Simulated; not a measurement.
# MgO (Fm-3m): V_O, q = −1, part 2 of 2

How does the lattice of MgO (Fm-3m) respond to V_O at charge −1, and which states lie at the filling edge? The model is a cell of 54 host atoms with 1 O taken out.

Plane-wave PAW DFT, r2SCAN; relaxation and single points of a defect supercell at fixed charge in a uniform background.

So far: Set-up; Relaxation, r2SCAN.

### 3. Single point on the relaxed structure

Level of this step: plane-wave PAW DFT, r2SCAN; single point of a charged defect supercell on the structure relaxed with r2SCAN; PAW set soft_1.

Defect states can disperse in a cell of this size, so the energy is taken again at a 2×2×2 shifted mesh, on the relaxed structure. This run also reports how far each state near the gap is spread, and the spin density at the nuclei.

The sampling is now a 2×2×2 shifted mesh.

qm1_M1.point/input.yaml

```yaml
crystal:
  checkpoint: "../qm1_M1.relax.run"
  host: checkpoint
total_charge: -1
basis:
  ecutwfc: 500
  xc_grid: 2
hamiltonian:
  xc: r2scan
  pseudopotentials: { kind: paw, paw: { folder: soft_1 } }
kpoints:
  mp_grid: { grid: [2, 2, 2], shift: [0.5, 0.5, 0.5] }
magnetization:
  spin_polarized: true
  initial_magnetization: 1
  spin_locking: { lock_magnetization: hard }
scf:
  occupations: { method: fermi_dirac, width: 0.01 }
  max_iter: 100
output:
  forces: true
  eigenvalues: true
  charged_corrections:
    epsilon: 3.24
    static_epsilon: 10.37
    defect_position: [0.5, 0.5, 0.5]
  eigenstates: { localisation: true }
  populations: true
  efg: {}
checkpoint:
  read: "../qm1_M1.relax.run"
  write: "../qm1_M1.point.run"
  compress: false
  write_wavefunctions: false
  write_every: 100000
```

Run with:

```console
dft run input.yaml --threads 4 --pin off --max-ram 7536MiB --backend cpu --events-out ev --progress --plain --runs-dir out
```

Numbers of over 12 decimals in the logs are rounded to 6 here.

Log:

```text
[...]
crystal.checkpoint: the structure is that of <dir>, a `relax` run, at its step 5: its result, under r2scan at a charge of -1 e; 53 atoms read, 0 with a starting moment; crystal.structure_sha256 for this input is
[...]
Crystal: 53 atoms, lattice volume = 502.776 Å³
Basis set: ecut = 500 eV, 12675 PW (Γ), exchange–correlation on 144×144×144 points (8 copies of the dense FFT grid, shifted against one another)
Bands: 267, of which v1, the nominal top of the filled ones, is band 214 counted from 1 (213 counted from 0)
Symmetry: 1 space group operations
[...]
k-points: 4 of 8 (time reversal used)
[...]
Stability of the state it starts from, as read at its close in the collinear treatment: not read, because the mixer in use, unlike msr1, does not test its closes by its own steps (another_mixer); its run was given moments
Starting moments: Σ|m| = 1 μB on 53 of 53 sites; this step starts from the density that it was given
[...]
SCF iter  11: F=-66867.155438 eV  HF=-66867.155438 eV  |F-HF|=6.48e-9  |Δ(HF+E_count)|=   1.07e-7  Δρ=1.71e-6 (↑1.71e-6 ↓1.59e-6)  dr2=2.93e-8  dr2_τ=5.75e-10  dr2_m=3.51e-10  M=1.000 μB ∫|m|=1.018 μB  ethr=2.34e-11  ⟨swp⟩=11.5  Hψ=10632  notcnv=0
SCF 1 converged in 11 iterations: F = -66867.155438 eV  dr2 = 2.93e-8
[...]
this state was not tested for a lower state beside it, because the mixer in use, unlike msr1, does not test its closes by its own steps (another_mixer; see scf.mixing.algorithm and scf.lower_state_search)
SCF converged after 11 iterations
Magnetization: 1.0000 μB (214.0000 up, 213.0000 down)
Absolute magnetization: 1.0175 μB (∫|ρ↑−ρ↓|, with the PAW one-centre terms)
[...]
Per-site moments (μB) at R_I (Å): [(0.00462447, 0.868258), (0.00957761, 0.867796), (0.00528821, 0.866203), [... 50 left out ...]
Free energy (F): -66867.155438 eV
[...]
Internal energy: -66867.155438 eV  (E = F + TS)
E sigma→0 (E₀):  -66867.155438 eV
Fermi energy:    14.077311 (↑ 14.520438, ↓ 12.340440) eV
[...]
--- Forces (eV/Å), atoms counted from 1 ---
  atom   1  Mg    -0.00091869    -0.00082516    -0.00101743
  atom   2  O     -0.00826492    -0.00765037    -0.01112414
  [... 9 atoms left out ...]
  atom  12  O      0.16697599    -0.00205210    -0.16683058
  [... 11 atoms left out ...]
  atom  24  O     -0.00100849     0.16694985    -0.16487313
  [... 3 atoms left out ...]
  atom  28  Mg     0.13607001     0.13494234     0.31384365
  [... 3 atoms left out ...]
  atom  32  Mg     0.13350160     0.31395494     0.13597021
  [... 1 atom left out ...]
  atom  34  Mg    -0.31405678    -0.13585801    -0.13728193
  [... 4 atoms left out ...]
  atom  39  O     -0.16679402     0.16869413    -0.00153757
  [... 3 atoms left out ...]
  atom  43  O     -0.16779853    -0.00245101     0.16581654
  atom  44  Mg     0.31588989     0.13597461     0.13768078
  [... 1 atom left out ...]
  atom  46  Mg    -0.13489138    -0.31555277    -0.13290062
  [... 3 atoms left out ...]
  atom  50  Mg    -0.13716752    -0.13419335    -0.31428835
  [... 3 atoms left out ...]
  max |Σ_I F_I| component: 1.74e-2 eV/Å
--- PAW observables at the nuclei: V_zz in 10²¹ V/m², potentials from the cell's mean, atoms counted from 1 ---
  [... 22 lines on atoms farther from the defect left out ...]
  atom  12  O  V_zz =    -0.189657   η = 0.4299   by run symmetry: allowed
            electrostatic potential = -624.340677 V   contact ρ = 2154.416368 e/Å³   contact ρ_s (e/Å³): all electrons +1.014928, valence +0.980910
  [... 22 lines on atoms farther from the defect left out ...]
  atom  24  O  V_zz =    -0.191633   η = 0.4393   by run symmetry: allowed
[...]
atom  28  Mg V_zz =    +0.175171   η = 0.0806   by run symmetry: allowed
[...]
atom  32  Mg V_zz =    +0.175979   η = 0.0778   by run symmetry: allowed
[...]
atom  34  Mg V_zz =    +0.175388   η = 0.0865   by run symmetry: allowed
[...]
atom  39  O  V_zz =    -0.190566   η = 0.4358   by run symmetry: allowed
[...]
atom  43  O  V_zz =    -0.189830   η = 0.4339   by run symmetry: allowed
[...]
atom  44  Mg V_zz =    +0.175114   η = 0.0824   by run symmetry: allowed
[...]
atom  46  Mg V_zz =    +0.175384   η = 0.0807   by run symmetry: allowed
[...]
atom  50  Mg V_zz =    +0.176189   η = 0.0899   by run symmetry: allowed
[...]
--- Charged-cell corrections in eV (Makov–Payne, q = -1.000 e, ε = 3.240 of the electrons, 10.370 with the ions) ---
[...]
E_corr1          = +0.807157  (monopole, q²α_M/2εL)
  F Makov-Payne    = n/a  (the rows are of the electrons' constant alone; dft place-levels tells what screens the charge)
[...]
--- Band table (eV; the first three rows and the last of 8) ---
[...]
[... further k-points left out ...]
--- Löwdin populations: 53 sites ---
  site symbol       q [e]    m [muB]
     0     Mg      8.4578     0.0190
     1      O      7.4363     0.0129
  [... 9 atoms left out ...]
    11      O      7.4408     0.0134
  [... 11 atoms left out ...]
    23      O      7.4408     0.0134
  [... 3 atoms left out ...]
    27     Mg      8.6196     0.0353
  [... 3 atoms left out ...]
    31     Mg      8.6196     0.0353
  [... 1 atom left out ...]
    33     Mg      8.6195     0.0353
  [... 4 atoms left out ...]
    38      O      7.4408     0.0134
  [... 3 atoms left out ...]
    42      O      7.4408     0.0134
    43     Mg      8.6194     0.0353
  [... 1 atom left out ...]
    45     Mg      8.6195     0.0353
  [... 3 atoms left out ...]
    49     Mg      8.6195     0.0353
  [... 3 atoms left out ...]
  spilling = 0.009998 (of n_electrons = 427.000000)
```

The job ended after 2.1 min (4 threads of Arm Neoverse V2, shared host; peak memory 3.8 GiB; 8.1 min of CPU time).

Under r2SCAN at a 2×2×2 shifted mesh the largest force component on this structure is 0.32 eV/Å, so it isn't at rest in these settings.

States next to the filling edge at the first k-point, on the run's own zero (eigenstates.tsv). The participation number counts the atoms that a state is spread over, of 53; bands count from 0.

```csv
spin,band,energy (eV),occupation,participation,largest share on,share
down,207,7.018,1.00,28.9,O53,0.05
down,208,7.140,1.00,26.6,O2,0.06
down,209,7.140,1.00,26.6,O12,0.06
down,210,7.408,1.00,26.7,O2,0.06
down,211,7.408,1.00,26.7,O12,0.06
down,212,10.511,1.00,11.7,Mg28,0.12
down,213,13.919,0.00,51.1,Mg1,0.02
down,214,15.058,0.00,27.7,Mg32,0.06
down,215,15.518,0.00,17.9,Mg32,0.11
down,216,15.519,0.00,17.9,Mg34,0.11
down,217,16.082,0.00,49.5,Mg32,0.03
up,208,7.116,1.00,26.5,O2,0.06
up,209,7.116,1.00,26.5,O12,0.06
up,210,7.383,1.00,27.1,O2,0.06
up,211,7.383,1.00,27.0,O12,0.06
up,212,10.257,1.00,12.0,Mg28,0.11
up,213,13.853,1.00,51.3,Mg1,0.02
up,214,15.016,0.00,28.1,Mg34,0.06
up,215,15.220,0.00,15.6,Mg32,0.12
up,216,15.221,0.00,15.6,Mg34,0.12
up,217,16.018,0.00,49.5,Mg32,0.03
up,218,16.276,0.00,51.0,O53,0.03
```

Valence electrons by atom (Löwdin), nearest atoms first, with the excess over far atoms of the same element, which can also hold differences between inequivalent host sites (the log counts sites from 0):

```
atom  distance from the centre (Å)  electrons  excess
Mg46                          2.11      8.619   0.164
Mg28                          2.11      8.620   0.164
Mg50                          2.11      8.619   0.164
Mg34                          2.11      8.619   0.163
Mg44                          2.12      8.619   0.163
Mg32                          2.12      8.620   0.164
 O39                          2.98      7.441   0.003
 O24                          2.98      7.441   0.003
```

The atoms' spheres hold 0.39 of the 1 μB, none over 0.02 μB.

Isotropic hyperfine couplings from the contact spin densities (Fermi contact term with core polarisation, no dipolar part), the largest:

```
atom  isotope  distance from the centre (Å)  contact spin density (e/Å³)  A (MHz)
 O16      17O                          2.98                         1.02    -91.3
 O39      17O                          2.98                         1.02    -91.3
 O24      17O                          2.98                         1.02    -91.3
 O31      17O                          2.98                         1.02    -91.3
 O43      17O                          2.98                         1.02    -91.2
 O12      17O                          2.98                         1.01    -91.2
 O53      17O                          5.15                        0.764    -68.6
  O2      17O                          5.15                        0.763    -68.6
 O14      17O                          4.21                        0.701    -62.9
 O41      17O                          4.20                        0.700    -62.9
```

### 4. A variation

The first relaxation is repeated from undisplaced atoms, with a change in its input.

qm1_M1.try0/input.yaml

```yaml
crystal:
  lattice:
    - [0.0, 2.10374764, 2.10374764]
    - [2.10374764, 0.0, 2.10374764]
    - [2.10374764, 2.10374764, 0.0]
  atoms:
    - { symbol: Mg, position: [0.0, 0.0, 0.0] }
    - { symbol: O, position: [0.5, 0.5, 0.5] }
  supercell: [3, 3, 3]
  defects: [{ vacancy: 27 }]
total_charge: -1
basis:
  ecutwfc: 500
  xc_grid: 2
hamiltonian:
  xc: r2scan
  pseudopotentials: { kind: paw, paw: { folder: soft_1 } }
kpoints:
  mp_grid: { grid: [1, 1, 1], shift: [0.25, 0.25, 0.25] }
magnetization:
  spin_polarized: true
  initial_magnetization: 1
  spin_locking: { lock_magnetization: hard }
scf:
  occupations: { method: fermi_dirac, width: 0.01 }
  max_iter: 100
output:
  forces: true
  charged_corrections:
    epsilon: 3.24
    static_epsilon: 10.37
    defect_position: [0.5, 0.5, 0.5]
relax:
  f_tol: 0.02
  max_steps: 40
  escape_saddle: false
```

Log:

```text
[...]
Crystal: 53 atoms, lattice volume = 502.776 Å³
Basis set: ecut = 500 eV, 12675 PW (Γ), exchange–correlation on 144×144×144 points (8 copies of the dense FFT grid, shifted against one another)
Bands: 267, of which v1, the nominal top of the filled ones, is band 214 counted from 1 (213 counted from 0)
Symmetry: 12 space group operations
k-points: 1
[...]
Starting moments: Σ|m| = 1 μB on 53 of 53 sites
[...]
SCF iter   1: F=—  HF=-66856.409947 eV  |F-HF|=—  |Δ(HF+E_count)|=         —  Δρ=3.82e-2 (↑3.45e-2 ↓3.82e-2)  dr2=1.54e1  dr2_τ=4.10e-1  dr2_m=2.67e-2  M=1.000 μB ∫|m|=1.002 μB  β_m=1.20  ethr=3.10e-3  ⟨swp⟩=5.0  Hψ=1842  notcnv=0  defer=68
[...]
SCF iter  11: F=-66866.762065 eV  HF=-66866.762062 eV  |F-HF|=3.11e-6  |Δ(HF+E_count)|=   9.71e-6  Δρ=1.32e-5 (↑1.32e-5 ↓1.28e-5)  dr2=1.31e-6  dr2_τ=4.45e-8  dr2_m=5.19e-9  M=1.000 μB ∫|m|=1.037 μB  ethr=9.49e-10  ⟨swp⟩=4.0  Hψ=1288  notcnv=0
SCF 1 converged in 11 iterations: F = -66866.762065 eV  dr2 = 1.31e-6
[...]
relax step   1: F+E_penalty+E_count = -66866.76206543 eV  Δ(F+E_penalty+E_count) = +0.000e0 eV  max|allowed force component| = 1.464e-1 eV/Å  Δτ_max = 0.0000 Å  (11 SCF iters, dr2 threshold 1.00e-5 eV, accepted)
[...]
relax step   2: F+E_penalty+E_count = -66866.77251007 eV  Δ(F+E_penalty+E_count) = -1.044e-2 eV  max|allowed force component| = 5.194e-2 eV/Å  Δτ_max = 0.0093 Å  (7 SCF iters, dr2 threshold 1.34e-6 eV, accepted)
[...]
relax step   3: F+E_penalty+E_count = -66866.77475741 eV  Δ(F+E_penalty+E_count) = -2.247e-3 eV  max|allowed force component| = 1.660e-2 eV/Å  Δτ_max = 0.0029 Å  (8 SCF iters, accepted)
NSCF: frozen V_eff on 1 k-points
[...]
SCF 4 converged in 2 iterations: F = -66866.774757 eV  dr2 = 3.39e-9
[...]
SCF converged after 2 iterations
[...]
Magnetization: 1.0000 μB (214.0000 up, 213.0000 down)
Absolute magnetization: 1.0363 μB (∫|ρ↑−ρ↓|, with the PAW one-centre terms)
[...]
Per-site moments (μB) at R_I (Å): [(0.00708336, 0.867741), (0.00859306, 0.868042), (0.00447431, 0.866154), [... 50 left out ...]
Free energy (F): -66866.774757 eV
[...]
Internal energy: -66866.774757 eV  (E = F + TS)
E sigma→0 (E₀):  -66866.774757 eV
Fermi energy:    13.908846 (↑ 14.363402, ↓ 12.090139) eV
[...]
--- Forces (eV/Å), atoms counted from 1 ---
  atom   1  Mg    -0.00000000     0.00000000    -0.00000000
  atom   2  O     -0.00509421    -0.00509421    -0.00509421
  [... 9 atoms left out ...]
  atom  12  O      0.00939280     0.00000000    -0.00939280
  [... 3 atoms left out ...]
  atom  16  O      0.00939280    -0.00939280     0.00000000
  [... 11 atoms left out ...]
  atom  28  Mg     0.00018295     0.00018295    -0.00300260
  atom  29  O      0.01025650     0.01025650    -0.00251551
  [... 1 atom left out ...]
  atom  31  O      0.00000000    -0.00939280     0.00939280
  atom  32  Mg     0.00018295    -0.00300260     0.00018295
  [... 1 atom left out ...]
  atom  34  Mg     0.00300260    -0.00018295    -0.00018295
  [... 9 atoms left out ...]
  atom  44  Mg    -0.00300260     0.00018295     0.00018295
  [... 1 atom left out ...]
  atom  46  Mg    -0.00018295     0.00300260    -0.00018295
  [... 3 atoms left out ...]
  atom  50  Mg    -0.00018295    -0.00018295     0.00300260
  [... 3 atoms left out ...]
  max |Σ_I F_I| component: 2.78e-17 eV/Å
--- Charged-cell corrections in eV (Makov–Payne, q = -1.000 e, ε = 10.370) ---
[...]
E_corr1          = +0.252188  (monopole, q²α_M/2εL)
[...]
--- Band table (eV) ---
[...]
--- Relaxed structure (3 steps of the walk, 3 accepted, 0 SCFs on fresh bases) ---
  F+E_penalty+E_count = -66866.77475741 eV   max|allowed force component| = 1.660e-2 eV/Å
  atoms:
    - { symbol: Mg, position: [0, 0, 0] }
    - { symbol: O, position: [0.166669, 0.166669, 0.166669] }
    [... 9 atoms left out ...]
    - { symbol: O, position: [0.166020, 0.5, 0.833980] }
    [... 3 atoms left out ...]
    - { symbol: O, position: [0.166020, 0.833980, 0.5] }
    [... 11 atoms left out ...]
    - { symbol: Mg, position: [0.332500, 0.332500, 0.666925] }
    - { symbol: O, position: [0.499831, 0.499831, 0.834397] }
    [... 1 atom left out ...]
    - { symbol: O, position: [0.5, 0.833980, 0.166020] }
    - { symbol: Mg, position: [0.332500, 0.666925, 0.332500] }
    [... 1 atom left out ...]
    - { symbol: Mg, position: [0.333075, 0.667500, 0.667500] }
    [... 9 atoms left out ...]
    - { symbol: Mg, position: [0.666925, 0.332500, 0.332500] }
    [... 1 atom left out ...]
    - { symbol: Mg, position: [0.667500, 0.333075, 0.667500] }
    [... 3 atoms left out ...]
    - { symbol: Mg, position: [0.667500, 0.667500, 0.333075] }
    [... 3 atoms left out ...]
```

Elapsed: 51 s, on 4 threads; peak memory 2 GiB.

The change under test: symmetric start. Keys that steer the run, such as step limits, occupations and the start, can differ too, as the input shows.

Step by step:

```csv
step,energy less that of the first step (eV),largest force component (eV/Å)
1,0.0000,0.1464
2,-0.0104,0.0519
3,-0.0127,0.0166
```

Forces are held to the 12 operations that the run works with; a distortion that breaks them can't arise in this run.

The atoms that moved most (Å):

```csv
atom,dx,dy,dz,length
Mg46,0.004,0.011,0.004,0.012
Mg34,0.011,0.004,0.004,0.012
Mg50,0.004,0.004,0.011,0.012
Mg28,-0.004,-0.004,-0.011,0.012
Mg44,-0.011,-0.004,-0.004,0.012
Mg32,-0.004,-0.011,-0.004,0.012
O29,0.006,0.006,-0.002,0.008
O45,-0.002,0.006,0.006,0.008
```

With the change (symmetric start) the relaxation ends 0.000 eV above the first, level with it.

From the caveats of place-levels on the r2SCAN run of this state at a 2×2×2 shifted mesh, each cut to its opening words:

- charge −1 (1 μB): it parts from the run at its places by a charge that spreads by about 2.3 Å along one vector (1.3 Å or more is wide), by its potential at epsilon 3.24, taken [...]
- charge −1 (1 μB): a band-filling correction moves a carrier to the host's band edge, which changes its energy by -1.152 eV
- charge −1 (1 μB): its alignment with the host at atomic sites is doubtful: the cell is too small to show whether the defect's potential has decayed: take a larger one
- charge −1 (1 μB): the host's ions (past the first shell or, of a walk that freed a part, those that it held) aren't shown at rest: they stand up to 0.010 Å off their sites, 0.18 [...]
- charge −1 (1 μB): its moments are held at its close (magnetization.spin_locking), by a field of 0.158 eV a Bohr magneton, and its energy and levels are of the state that this [...]
- charge −1 (1 μB): flagged: stability check not made

The relaxation ends 0.2 meV an atom lower, with a largest force component of 0.017 eV/Å.

### 5. Outcome

| Property | Result |
| --- | --- |
| charge | −1 |
| total moment | 1.00 μB, locked in the input |
| energy gained in the first finished relaxation of this state as set up | 0.73 eV, from the randomly displaced start |
| largest displacement from the ideal sites | 0.01 Å |
| atoms nearest to the centre | Mg 2.11, Mg 2.11, Mg 2.11, Mg 2.11, Mg 2.12, Mg 2.12 Å |
| states at the filling edge | highest filled above lowest empty |

**Reading.** At charge −1 the cell relaxes by 0.73 eV from its start (a figure that depends in part on that start) in its first finished relaxation; after the last one (r2SCAN) atoms stand up to 0.01 Å from the ideal sites. place-levels (r2SCAN) holds charge −1 at 1 μB, and puts (0/−1) at 5.72 eV (with band filling) above the valence top, with a gap of 5.68 eV. The energy fell by 0.729 eV from the randomly displaced start; against the sites as typed, Mg44 ends farthest off, by 0.01 Å. Against a neutral run at the same places, place-levels reads the difference in charge as wide (2.26 Å where it is widest against the cell, wide from 1.26 Å); the carrier so read can be that of either run. Under r2SCAN at a 2×2×2 shifted mesh, the highest filled level lies above the lowest empty one, over k-points or spin channels, under a smearing of 0.01 eV. Under r2SCAN at a 2×2×2 shifted mesh, the place-levels run that reads this state adds a band-filling term of -1.15 eV, which it does where it finds carriers beyond a band edge of the host. Under r2SCAN the spin or a carrier reads as spread out; as far as it is, those hyperfine couplings shrink as the cell grows and aren't those of a centre alone. With the change (symmetric start) the relaxation ends 0.000 eV above the first, level with it. Keep in mind: the images are only 8.9 Å apart; r2SCAN makes the gap too small and tends to spread out bound carriers; force components of up to 0.32 eV/Å remain in a run at the final settings.

[Logs are printed without paths, hosts, clocks, repeated set-up lines and the standing remarks that a program may print on its own settings, such as how far it seeks lower states.]

[Hosts, paths, dates, database ids (printed as entryN), source tags and the programs' standing remarks are cut or masked in the printed files.]

[A defect's name tells the site on which it was built; relaxed atoms can leave that site.]

[For some hosts the program warned that the k-mesh of the response run may be too coarse for force constants and the static dielectric constant; such warnings are not shown here.]
